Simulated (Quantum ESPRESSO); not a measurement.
# Si: heat capacity C_V against temperature, fitted and tested on a withheld row

The database entry behind the starting cell differs from later determinations by our own check (about 0.1 % short), so it need not match the best structure at ambient conditions.

System: Si, 2 Si in the cell, space group Fd-3m. Cell as run: a = 3.819, b = 3.819, c = 3.819 Å, angles 60.0, 60.0, 60.0°, 2 atoms. From the study “Si (Fd-3m): interpolated phonons against the q mesh”.

Method: DFT LDA, scalar-relativistic, plane waves, GBRV ultrasoft pseudopotentials (Quantum ESPRESSO 7.5). Settings shared by all rows: cutoff 40 Ry, 8×8×8 k-mesh, fixed occupations, 4×4×4 q-mesh, acoustic sum rule “simple”, DOS mesh 14×14×14. The two densest meshes still part, so the bands between solved points are not converged. Each mesh is exact only on its own points: even meshes hold the zone-boundary points at one half, odd ones interpolate them. These are harmonic frequencies at zero temperature: anharmonic shifts and linewidths and thermal expansion are left out.

Harmonic thermodynamic functions per atom, summed over the density of states scaled to three modes an atom; melting is ignored.

The table, with one value held back:

```
temperature (K)  heat capacity C_V (J/mol-atom/K)
              0                              0.00
             50                              2.57
            100                              7.68
            200                             15.78
            300                             19.88
            400                             21.84
            500                                 ?
            600                             23.47
            700                             23.85
            800                             24.10
            900                             24.27
           1000                             24.40
```

**Question.** Fit the rows given and predict the heat capacity C_V at temperature = 500 K.

**Law.** At high temperature the harmonic heat capacity approaches 3R as C_V = 3R (1 − Θ²/20T² + b/T⁴), a parabola in 1/T², with Θ the second-moment Debye temperature. Only rows above 0.85 × 3R are used. In symbols, C_V = c0 + c1 w + c2 w², w = 10⁴/T², with heat capacity C_V in J/mol-atom/K.

**Fit.** Least squares on 6 rows gives c0 = 24.9483, c1 = -55.9242 and c2 = 99.0484.

```
temperature (K)         w  computed     fit  computed − fit
            400    0.0625     21.84  21.840           0.000
            600  0.027778     23.47  23.471          -0.001
            700  0.020408     23.85  23.848           0.002
            800  0.015625     24.10  24.099           0.001
            900  0.012346     24.27  24.273          -0.003
           1000      0.01     24.40  24.399           0.001
```

The intercept, 24.95, stands against 3R = 24.94 J/(mol K). From the linear term, Θ = √(−20 × 10⁴ c1 / c0) = 670 K.

**Prediction.** At temperature = 500 K, w = 0.04, so the law predicts 22.870 J/mol-atom/K. The computed value is 22.87 J/mol-atom/K, within one unit of its last digit of the prediction. The row lies between fitted rows, so this is an interpolation. The miss is of the size of the rounding of the printed values.

Measured cost of this study's runs, whether or not they are used above (LDA, Si, 2 atoms, k-mesh 8×8×8, cutoff 40 Ry), on shared hosts:

| program | run | q-mesh | hardware | wall time |
| --- | --- | --- | --- | --- |
| Quantum ESPRESSO's pw.x | SCF | – | 2 MPI ranks of Intel Xeon Platinum 8375C at 2.90GHz (Ice Lake) | 3.2 s |
| Quantum ESPRESSO's ph.x | phonons by linear response | 4×4×4 | 2 MPI ranks of Intel Xeon Platinum 8375C at 2.90GHz (Ice Lake) | 8.5 min |
| Quantum ESPRESSO's matdyn.x | phonon density of states | 4×4×4 | 1 thread of Intel Xeon Platinum 8375C at 2.90GHz (Ice Lake) | 4 s |

Each time is that of one step. Some steps read the files of earlier runs, which need not all be listed here.

[Host names and launcher messages were left out of these logs when they were recorded.]

[Logs are printed without paths, hosts, clocks, repeated set-up lines and the standing remarks that a program may print on its own settings, such as how far it seeks lower states.]

[Hosts, paths, dates, database ids (printed as entryN), source tags and the programs' standing remarks are cut or masked in the printed files.]
